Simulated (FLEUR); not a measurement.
# MnSb: a list in the functional, part 2 of 3

Two starts of MnSb are run at each set of the functional. What moves?

FLEUR MaX-R8.1; several functionals; all-electron FLAPW, Dirac cores, scalar-relativistic bands.

So far, largest spin moment in the muffin-tin sphere (μB): step 2 (rung 1 (LDA (VWN)), start ferro ++, LDA LAPW, FLEUR) 3.36; step 3 (antiferromagnetic, start moments [3.5, -3.5, 0.0, 0.0] μB, LDA LAPW, FLEUR) 3.28; step 4 (PBE LAPW) 3.49.

The database entry behind the starting cell differs from later determinations by our own check (a about 0.5 % long), so it need not match the best structure at ambient conditions.

## 5. Set 2 (PBE), start antiferro +-

Level of this step: PBE; all-electron FLAPW, Dirac cores, scalar-relativistic bands (FLEUR).

File inp.xml:

```
<?xml version="1.0" encoding="UTF-8" standalone="no"?>
<fleurInput fleurInputVersion="0.39">
   <comment>
      MnSb
   </comment>
   <calculationSetup>
      <cutoffs Kmax="3.6" Gmax="10.8" GmaxXC="10.8" numbands="0"/>
      <scfLoop itmax="90" minDistance="0.00002" maxIterBroyd="15" imix="Anderson" alpha="0.05" precondParam="0.0" spinf="2.0" sdNocoIR="T"/>
      <coreElectrons ctail="T" frcor="F" kcrel="0" coretail_lmax="0"/>
      <xcFunctional name="pbe" relativisticCorrections="F"/>
      <magnetism jspins="2"/>
      <soc l_soc="F" theta="0.0" phi="0.0" spav="F"/>
      <expertModes spex="0" secvar="F"/>
      <geometryOptimization l_f="F" forcealpha="1.0" forcemix="BFGS" epsdisp="0.00001" epsforce="0.00001"/>
      <ldaU l_linMix="F" mixParam="0.05" spinf="1.0"/>
   </calculationSetup>
   <cell>
      <bzIntegration valenceElectrons="60.0" mode="hist" fermiSmearingEnergy="0.00293995">
         <kPointListSelection listName="default-1"/>
         <xi:include xmlns:xi="http://www.w3.org/2001/XInclude" href="kpts.xml"> </xi:include>
      </bzIntegration>
      <xi:include xmlns:xi="http://www.w3.org/2001/XInclude" href="sym.xml"> </xi:include>
      <bulkLattice scale="1.0">
         <bravaisMatrix>
            <row-1>    7.8423634170900005     0.0000000000000000     0.0000000000000000</row-1>
            <row-2>   -3.9211817085450003     6.7916859448994336     0.0000000000000000</row-2>
            <row-3>    0.0000000000000000     0.0000000000000000    10.9226170001879996</row-3>
         </bravaisMatrix>
      </bulkLattice>
   </cell>
   <atomSpecies>
      <species name="Manganese 3.500" element="Mn" atomicNumber="25">
         <mtSphere radius="2.58" gridPoints="853" logIncrement="0.014"/>
         <atomicCutoffs lmax="10" lnonsphr="8"/>
         <electronConfig flipSpins="F">
            <coreConfig>(1s1/2) (2s1/2) (2p1/2) (2p3/2)</coreConfig>
            <valenceConfig>(3s1/2) (3p1/2) (3p3/2) (4s1/2) (3d3/2) (3d5/2)</valenceConfig>
            <stateOccupation state="(3d3/2)" spinUp="1.25" spinDown="0.75"/>
            <stateOccupation state="(3d5/2)" spinUp="3.0" spinDown="0.0"/>
         </electronConfig>
         <energyParameters s="4" p="4" d="3" f="4"/>
         <lo type="SCLO" l="0" n="3" eDeriv="0"/>
         <lo type="SCLO" l="1" n="3" eDeriv="0"/>
      </species>
      <species name="Manganese -3.500" element="Mn" atomicNumber="25">
         <mtSphere radius="2.58" gridPoints="853" logIncrement="0.014"/>
         <atomicCutoffs lmax="10" lnonsphr="8"/>
         <electronConfig flipSpins="F">
            <coreConfig>(1s1/2) (2s1/2) (2p1/2) (2p3/2)</coreConfig>
            <valenceConfig>(3s1/2) (3p1/2) (3p3/2) (4s1/2) (3d3/2) (3d5/2)</valenceConfig>
            <stateOccupation state="(3d3/2)" spinUp="0.75" spinDown="1.25"/>
            <stateOccupation state="(3d5/2)" spinUp="0.0" spinDown="3.0"/>
         </electronConfig>
         <energyParameters s="4" p="4" d="3" f="4"/>
         <lo type="SCLO" l="0" n="3" eDeriv="0"/>
         <lo type="SCLO" l="1" n="3" eDeriv="0"/>
      </species>
      <species name="Antimony (Sb)" element="Sb" atomicNumber="51">
         <mtSphere radius="2.58" gridPoints="853" logIncrement="0.015"/>
         <atomicCutoffs lmax="10" lnonsphr="8"/>
         <electronConfig flipSpins="F">
            <coreConfig>(1s1/2) (2s1/2) (2p1/2) (2p3/2) (3s1/2) (3p1/2) (3p3/2) (4s1/2) (3d3/2) (3d5/2) (4p1/2) (4p3/2)</coreConfig>
            <valenceConfig>(5s1/2) (4d3/2) (4d5/2) (5p1/2) (5p3/2)</valenceConfig>
            <stateOccupation state="(5p1/2)" spinUp="0.500000" spinDown="0.500000"/>
            <stateOccupation state="(5p3/2)" spinUp="1.000000" spinDown="1.000000"/>
         </electronConfig>
         <energyParameters s="5" p="5" d="5" f="4"/>
         <lo type="SCLO" l="2" n="4" eDeriv="0"/>
      </species>
   </atomSpecies>
   <atomGroups>
      <atomGroup species="Manganese 3.500">
         <relPos label="                   1">.0000000000 .0000000000 .0000000000</relPos>
         <force calculate="T" relaxXYZ="TTT"/>
      </atomGroup>
      <atomGroup species="Manganese -3.500">
         <relPos label="                   2">.0000000000 .0000000000 1.000/2.000</relPos>
         <force calculate="T" relaxXYZ="TTT"/>
      </atomGroup>
      <atomGroup species="Antimony (Sb)">
         <relPos label="                   3">1.000/3.000 -1.000/3.000 1.000/4.000</relPos>
         <relPos label="                   4">-1.000/3.000 1.000/3.000 -1.000/4.000</relPos>
         <force calculate="T" relaxXYZ="TTT"/>
      </atomGroup>
   </atomGroups>
   <output dos="F" band="F" slice="F">
      <bandDOS minEnergy="-.5*Htr" maxEnergy="0.5*Htr" sigma="0.015" storeEVData="T"/>
      <plotting iplot="0" polar="F">
         <plot TwoD="T" vec1="  1.0  0.0  0.0" vec2="  0.0  1.0  0.0" vec3="  0.0  0.0  1.0" zero="  0.0  0.0  0.0" file="plot"/>
      </plotting>
      <moessbauerParams electricFieldGradient="F" isomerShift="F" coreHyperfine="F" valenceHyperfine="F"/>
   </output>
</fleurInput>
```

File crystal.txt:

```
MnSb
&input film=F cartesian=F /
4.15000000000  0.00000000000  0.00000000000
-2.07500000000  3.59400542570  0.00000000000
0.00000000000  0.00000000000  5.78000000000
1.8897261246
1.0 1.0 1.0

4
25 0.00000000000  0.00000000000  0.00000000000 : 3.500
25 0.00000000000  0.00000000000  0.50000000000 : -3.500
51 0.33333333333  0.66666666667  0.25000000000
51 0.66666666667  0.33333333333  0.75000000000

&kpt div1=8 div2=8 div3=8 gamma=T /
```

Command:

```
> OMP_NUM_THREADS=1 inpgen -f crystal.txt > inpgen.log  # inp.xml is then edited as shown
> OMP_NUM_THREADS=1 mpirun -n 8 fleur_MPI > fleur.log
```

Output:

```text
[banner, memory and clock lines left out]
Welcome to FLEUR        (www.flapw.de)
      MaX-Release 8.1          (www.max-centre.eu)

 ========== k-point set info ==========
 Selected k-point list: default-1
 k-point list type: mesh
 0 x 0 x 0
 Number of k points: 72

 [... set-up left out ...]
 Iteration:     1   Distance:       9.07041175 me/bohr^3
 Iteration:     2   Distance:       6.18906265 me/bohr^3
 Iteration:     3   Distance:       4.19086853 me/bohr^3
 Iteration:     4   Distance:       2.81463637 me/bohr^3
 Iteration:     5   Distance:       1.94575249 me/bohr^3
[...]
<sumOfEigenvalues value="    -9194.1156927121">
               <coreElectrons value="-9153.7907052681"/>
               <valenceElectrons value="-40.3249874440"/>
            </sumOfEigenvalues>
         [... left out ...]
            <freeEnergy value="-15284.5918547722"/>
            <extrapolationTo0K value="-15284.5903927743"/>
         </totalEnergy>
         <densityConvergence units="me/bohr^3">
            <chargeDensity spin="1" distance="0.0000036123"/>
            <chargeDensity spin="2" distance="0.0000036630"/>
            <overallChargeDensity distance="0.0000028248"/>
            <spinDensity distance="0.0000067047"/>
         </densityConvergence>
      </iteration>
```

Run time: 64 s. Hardware: 8 MPI ranks of Arm Neoverse V2, shared host; peak memory 0.63 GiB; 8.5 min of CPU time.

Numbers from this step:

```yaml
free_energy: -415914.9326 eV
magnetization: 0 μB
final_state: antiferromagnetic
largest_moment: 3.429 μB
```

This start lies +106.3 meV a seeded atom from the first, a change of +5.9 meV since set 1; its largest moment is 3.43 μB.

## 6. Set 3 (PBEsol), start ferro ++

inp.xml, as its differences from that of step 5:

```diff
@@ -9,3 +9,3 @@
       <coreElectrons ctail="T" frcor="F" kcrel="0" coretail_lmax="0"/>
-      <xcFunctional name="pbe" relativisticCorrections="F"/>
+      <xcFunctional name="PBEs" relativisticCorrections="F"/>
       <magnetism jspins="2"/>
@@ -44,15 +44,2 @@
       </species>
-      <species name="Manganese -3.500" element="Mn" atomicNumber="25">
-         <mtSphere radius="2.58" gridPoints="853" logIncrement="0.014"/>
-         <atomicCutoffs lmax="10" lnonsphr="8"/>
-         <electronConfig flipSpins="F">
-            <coreConfig>(1s1/2) (2s1/2) (2p1/2) (2p3/2)</coreConfig>
-            <valenceConfig>(3s1/2) (3p1/2) (3p3/2) (4s1/2) (3d3/2) (3d5/2)</valenceConfig>
-            <stateOccupation state="(3d3/2)" spinUp="0.75" spinDown="1.25"/>
-            <stateOccupation state="(3d5/2)" spinUp="0.0" spinDown="3.0"/>
-         </electronConfig>
-         <energyParameters s="4" p="4" d="3" f="4"/>
-         <lo type="SCLO" l="0" n="3" eDeriv="0"/>
-         <lo type="SCLO" l="1" n="3" eDeriv="0"/>
-      </species>
       <species name="Antimony (Sb)" element="Sb" atomicNumber="51">
@@ -73,5 +60,2 @@
          <relPos label="                   1">.0000000000 .0000000000 .0000000000</relPos>
-         <force calculate="T" relaxXYZ="TTT"/>
-      </atomGroup>
-      <atomGroup species="Manganese -3.500">
          <relPos label="                   2">.0000000000 .0000000000 1.000/2.000</relPos>
```

crystal.txt, as its differences from that of step 5:

```diff
@@ -10,3 +10,3 @@
 25 0.00000000000  0.00000000000  0.00000000000 : 3.500
-25 0.00000000000  0.00000000000  0.50000000000 : -3.500
+25 0.00000000000  0.00000000000  0.50000000000 : 3.500
 51 0.33333333333  0.66666666667  0.25000000000
```

Output:

```text
[banner, memory and clock lines left out]
Welcome to FLEUR        (www.flapw.de)
      MaX-Release 8.1          (www.max-centre.eu)

 ========== k-point set info ==========
 Selected k-point list: default-1
 k-point list type: mesh
 0 x 0 x 0
 Number of k points: 56

 [... set-up left out ...]
 Iteration:     1   Distance:       8.52649162 me/bohr^3
 Iteration:     2   Distance:       6.04893901 me/bohr^3
 Iteration:     3   Distance:       4.24291153 me/bohr^3
 Iteration:     4   Distance:       2.47469500 me/bohr^3
 Iteration:     5   Distance:       1.94731464 me/bohr^3
[...]
<sumOfEigenvalues value="    -9189.8131333208">
               <coreElectrons value="-9149.3452285028"/>
               <valenceElectrons value="-40.4679048180"/>
            </sumOfEigenvalues>
         [... left out ...]
            <freeEnergy value="-15276.7590545606"/>
            <extrapolationTo0K value="-15276.7581728505"/>
         </totalEnergy>
         <densityConvergence units="me/bohr^3">
            <chargeDensity spin="1" distance="0.0000047220"/>
            <chargeDensity spin="2" distance="0.0000040070"/>
            <overallChargeDensity distance="0.0000064640"/>
            <spinDensity distance="0.0000059096"/>
         </densityConvergence>
      </iteration>
```

The job ended after 40 s (8 MPI ranks; peak memory 0.52 GiB).

Read from the output:

```
free energy                                                       : -415701.7912 eV
program's band gap on this mesh (in a metal only a level spacing) : 0.01121 eV
magnetization                                                     : 6.691 μB
final state                                                       : ferromagnetic, with opposed induced moments
largest moment                                                    : 3.475 μB
```

The largest moment moves by -0.02 μB from set 2, at 1.0 times its CPU time.

## 7. Set 3 (PBEsol), start antiferro +-

inp.xml, as its differences from that of step 6:

```diff
@@ -44,2 +44,15 @@
       </species>
+      <species name="Manganese -3.500" element="Mn" atomicNumber="25">
+         <mtSphere radius="2.58" gridPoints="853" logIncrement="0.014"/>
+         <atomicCutoffs lmax="10" lnonsphr="8"/>
+         <electronConfig flipSpins="F">
+            <coreConfig>(1s1/2) (2s1/2) (2p1/2) (2p3/2)</coreConfig>
+            <valenceConfig>(3s1/2) (3p1/2) (3p3/2) (4s1/2) (3d3/2) (3d5/2)</valenceConfig>
+            <stateOccupation state="(3d3/2)" spinUp="0.75" spinDown="1.25"/>
+            <stateOccupation state="(3d5/2)" spinUp="0.0" spinDown="3.0"/>
+         </electronConfig>
+         <energyParameters s="4" p="4" d="3" f="4"/>
+         <lo type="SCLO" l="0" n="3" eDeriv="0"/>
+         <lo type="SCLO" l="1" n="3" eDeriv="0"/>
+      </species>
       <species name="Antimony (Sb)" element="Sb" atomicNumber="51">
@@ -60,2 +73,5 @@
          <relPos label="                   1">.0000000000 .0000000000 .0000000000</relPos>
+         <force calculate="T" relaxXYZ="TTT"/>
+      </atomGroup>
+      <atomGroup species="Manganese -3.500">
          <relPos label="                   2">.0000000000 .0000000000 1.000/2.000</relPos>
```

crystal.txt, as its differences from that of step 6:

```diff
@@ -10,3 +10,3 @@
 25 0.00000000000  0.00000000000  0.00000000000 : 3.500
-25 0.00000000000  0.00000000000  0.50000000000 : 3.500
+25 0.00000000000  0.00000000000  0.50000000000 : -3.500
 51 0.33333333333  0.66666666667  0.25000000000
```

Output:

```text
[banner, memory and clock lines left out]
Welcome to FLEUR        (www.flapw.de)
      MaX-Release 8.1          (www.max-centre.eu)

 ========== k-point set info ==========
 Selected k-point list: default-1
 k-point list type: mesh
 0 x 0 x 0
 Number of k points: 72

 [... set-up left out ...]
 Iteration:     1   Distance:       8.50426895 me/bohr^3
 Iteration:     2   Distance:       5.90177147 me/bohr^3
 Iteration:     3   Distance:       4.10447765 me/bohr^3
 Iteration:     4   Distance:       2.54267764 me/bohr^3
 Iteration:     5   Distance:       1.84592001 me/bohr^3
[...]
<sumOfEigenvalues value="    -9189.8828344221">
               <coreElectrons value="-9149.3976237568"/>
               <valenceElectrons value="-40.4852106653"/>
            </sumOfEigenvalues>
         [... left out ...]
            <freeEnergy value="-15276.7512301507"/>
            <extrapolationTo0K value="-15276.7497472044"/>
         </totalEnergy>
         <densityConvergence units="me/bohr^3">
            <chargeDensity spin="1" distance="0.0000079825"/>
            <chargeDensity spin="2" distance="0.0000080014"/>
            <overallChargeDensity distance="0.0000125899"/>
            <spinDensity distance="0.0000098477"/>
         </densityConvergence>
      </iteration>
```

Elapsed: 55 s, on 8 MPI ranks; peak memory 0.63 GiB; 7.4 min of CPU time.

Read from the output:

| Item | Value |
| --- | --- |
| free energy | -415701.5783 eV |
| program's band gap on this mesh (in a metal only a level spacing) | 0 eV |
| magnetization | 0 μB |
| final state | antiferromagnetic |
| largest moment | 3.419 μB |

This start lies +106.5 meV a seeded atom from the first, a change of +0.2 meV since set 2; its largest moment is 3.42 μB.

## 8. Set 4 (revPBE), start ferro ++

inp.xml, as its differences from that of step 7:

```diff
@@ -9,3 +9,3 @@
       <coreElectrons ctail="T" frcor="F" kcrel="0" coretail_lmax="0"/>
-      <xcFunctional name="PBEs" relativisticCorrections="F"/>
+      <xcFunctional name="rpbe" relativisticCorrections="F"/>
       <magnetism jspins="2"/>
@@ -44,15 +44,2 @@
       </species>
-      <species name="Manganese -3.500" element="Mn" atomicNumber="25">
-         <mtSphere radius="2.58" gridPoints="853" logIncrement="0.014"/>
-         <atomicCutoffs lmax="10" lnonsphr="8"/>
-         <electronConfig flipSpins="F">
-            <coreConfig>(1s1/2) (2s1/2) (2p1/2) (2p3/2)</coreConfig>
-            <valenceConfig>(3s1/2) (3p1/2) (3p3/2) (4s1/2) (3d3/2) (3d5/2)</valenceConfig>
-            <stateOccupation state="(3d3/2)" spinUp="0.75" spinDown="1.25"/>
-            <stateOccupation state="(3d5/2)" spinUp="0.0" spinDown="3.0"/>
-         </electronConfig>
-         <energyParameters s="4" p="4" d="3" f="4"/>
-         <lo type="SCLO" l="0" n="3" eDeriv="0"/>
-         <lo type="SCLO" l="1" n="3" eDeriv="0"/>
-      </species>
       <species name="Antimony (Sb)" element="Sb" atomicNumber="51">
@@ -73,5 +60,2 @@
          <relPos label="                   1">.0000000000 .0000000000 .0000000000</relPos>
-         <force calculate="T" relaxXYZ="TTT"/>
-      </atomGroup>
-      <atomGroup species="Manganese -3.500">
          <relPos label="                   2">.0000000000 .0000000000 1.000/2.000</relPos>
```

crystal.txt, as its differences from that of step 7:

```diff
@@ -10,3 +10,3 @@
 25 0.00000000000  0.00000000000  0.00000000000 : 3.500
-25 0.00000000000  0.00000000000  0.50000000000 : -3.500
+25 0.00000000000  0.00000000000  0.50000000000 : 3.500
 51 0.33333333333  0.66666666667  0.25000000000
```

Output:

```text
[banner, memory and clock lines left out]
Welcome to FLEUR        (www.flapw.de)
      MaX-Release 8.1          (www.max-centre.eu)

 ========== k-point set info ==========
 Selected k-point list: default-1
 k-point list type: mesh
 0 x 0 x 0
 Number of k points: 56

 [... set-up left out ...]
 Iteration:     1   Distance:       8.79858407 me/bohr^3
 Iteration:     2   Distance:       6.20387714 me/bohr^3
 Iteration:     3   Distance:       4.31445122 me/bohr^3
 Iteration:     4   Distance:       2.61831742 me/bohr^3
 Iteration:     5   Distance:       2.28047309 me/bohr^3
[...]
<sumOfEigenvalues value="    -9193.9986019769">
               <coreElectrons value="-9153.7828106056"/>
               <valenceElectrons value="-40.2157913713"/>
            </sumOfEigenvalues>
         [... left out ...]
            <freeEnergy value="-15285.3051755430"/>
            <extrapolationTo0K value="-15285.3043416324"/>
         </totalEnergy>
         <densityConvergence units="me/bohr^3">
            <chargeDensity spin="1" distance="0.0000095033"/>
            <chargeDensity spin="2" distance="0.0000123478"/>
            <overallChargeDensity distance="0.0000141146"/>
            <spinDensity distance="0.0000169216"/>
         </densityConvergence>
      </iteration>
```

The job ended after 40 s (8 MPI ranks; peak memory 0.51 GiB; 5.3 min of CPU time).

Read from the output:

- free energy: -415934.3430 eV
- program's band gap on this mesh (in a metal only a level spacing): 0.01272 eV
- magnetization: 6.764 μB
- final state: ferromagnetic, with opposed induced moments
- largest moment: 3.534 μB

The largest moment moves by +0.06 μB from set 3, at 0.99 times its CPU time.

## 9. Set 4 (revPBE), start antiferro +-

inp.xml, as its differences from that of step 8:

```diff
@@ -44,2 +44,15 @@
       </species>
+      <species name="Manganese -3.500" element="Mn" atomicNumber="25">
+         <mtSphere radius="2.58" gridPoints="853" logIncrement="0.014"/>
+         <atomicCutoffs lmax="10" lnonsphr="8"/>
+         <electronConfig flipSpins="F">
+            <coreConfig>(1s1/2) (2s1/2) (2p1/2) (2p3/2)</coreConfig>
+            <valenceConfig>(3s1/2) (3p1/2) (3p3/2) (4s1/2) (3d3/2) (3d5/2)</valenceConfig>
+            <stateOccupation state="(3d3/2)" spinUp="0.75" spinDown="1.25"/>
+            <stateOccupation state="(3d5/2)" spinUp="0.0" spinDown="3.0"/>
+         </electronConfig>
+         <energyParameters s="4" p="4" d="3" f="4"/>
+         <lo type="SCLO" l="0" n="3" eDeriv="0"/>
+         <lo type="SCLO" l="1" n="3" eDeriv="0"/>
+      </species>
       <species name="Antimony (Sb)" element="Sb" atomicNumber="51">
@@ -60,2 +73,5 @@
          <relPos label="                   1">.0000000000 .0000000000 .0000000000</relPos>
+         <force calculate="T" relaxXYZ="TTT"/>
+      </atomGroup>
+      <atomGroup species="Manganese -3.500">
          <relPos label="                   2">.0000000000 .0000000000 1.000/2.000</relPos>
```

crystal.txt, as its differences from that of step 8:

```diff
@@ -10,3 +10,3 @@
 25 0.00000000000  0.00000000000  0.00000000000 : 3.500
-25 0.00000000000  0.00000000000  0.50000000000 : 3.500
+25 0.00000000000  0.00000000000  0.50000000000 : -3.500
 51 0.33333333333  0.66666666667  0.25000000000
```

Output:

```text
[banner, memory and clock lines left out]
Welcome to FLEUR        (www.flapw.de)
      MaX-Release 8.1          (www.max-centre.eu)

 ========== k-point set info ==========
 Selected k-point list: default-1
 k-point list type: mesh
 0 x 0 x 0
 Number of k points: 72

 [... set-up left out ...]
 Iteration:     1   Distance:       8.78148877 me/bohr^3
 Iteration:     2   Distance:       6.06989232 me/bohr^3
 Iteration:     3   Distance:       4.19659409 me/bohr^3
 Iteration:     4   Distance:       2.69332648 me/bohr^3
 Iteration:     5   Distance:       2.12813513 me/bohr^3
[...]
<sumOfEigenvalues value="    -9194.0612142860">
               <coreElectrons value="-9153.8330780894"/>
               <valenceElectrons value="-40.2281361966"/>
            </sumOfEigenvalues>
         [... left out ...]
            <freeEnergy value="-15285.2971725030"/>
            <extrapolationTo0K value="-15285.2957477381"/>
         </totalEnergy>
         <densityConvergence units="me/bohr^3">
            <chargeDensity spin="1" distance="0.0000020299"/>
            <chargeDensity spin="2" distance="0.0000020439"/>
            <overallChargeDensity distance="0.0000023546"/>
            <spinDensity distance="0.0000033244"/>
         </densityConvergence>
      </iteration>
```

Elapsed: 62 s, on 8 MPI ranks; peak memory 0.64 GiB; 8.3 min of CPU time.

Read from the output:

* free energy: -415934.1252 eV
* program's band gap on this mesh (in a metal only a level spacing): 1.00e-10 eV
* magnetization: 0 μB
* final state: antiferromagnetic
* largest moment: 3.477 μB

This start lies +108.9 meV a seeded atom from the first, a change of +2.4 meV since set 3; its largest moment is 3.48 μB.

(Part 2 of 3 ends here.)

[Logs and program files are shortened in this print: banners, set-up blocks, solver, clock and traceback lines can be left out without a mark of their own.]

[Logs are printed without paths, hosts, clocks, repeated set-up lines and the standing remarks that a program may print on its own settings, such as how far it seeks lower states.]

[Hosts, paths, dates, database ids (printed as entryN), source tags and the programs' standing remarks are cut or masked in the printed files.]

[Where a cell is said to come from a database of computed structures, the database is the Materials Project.]
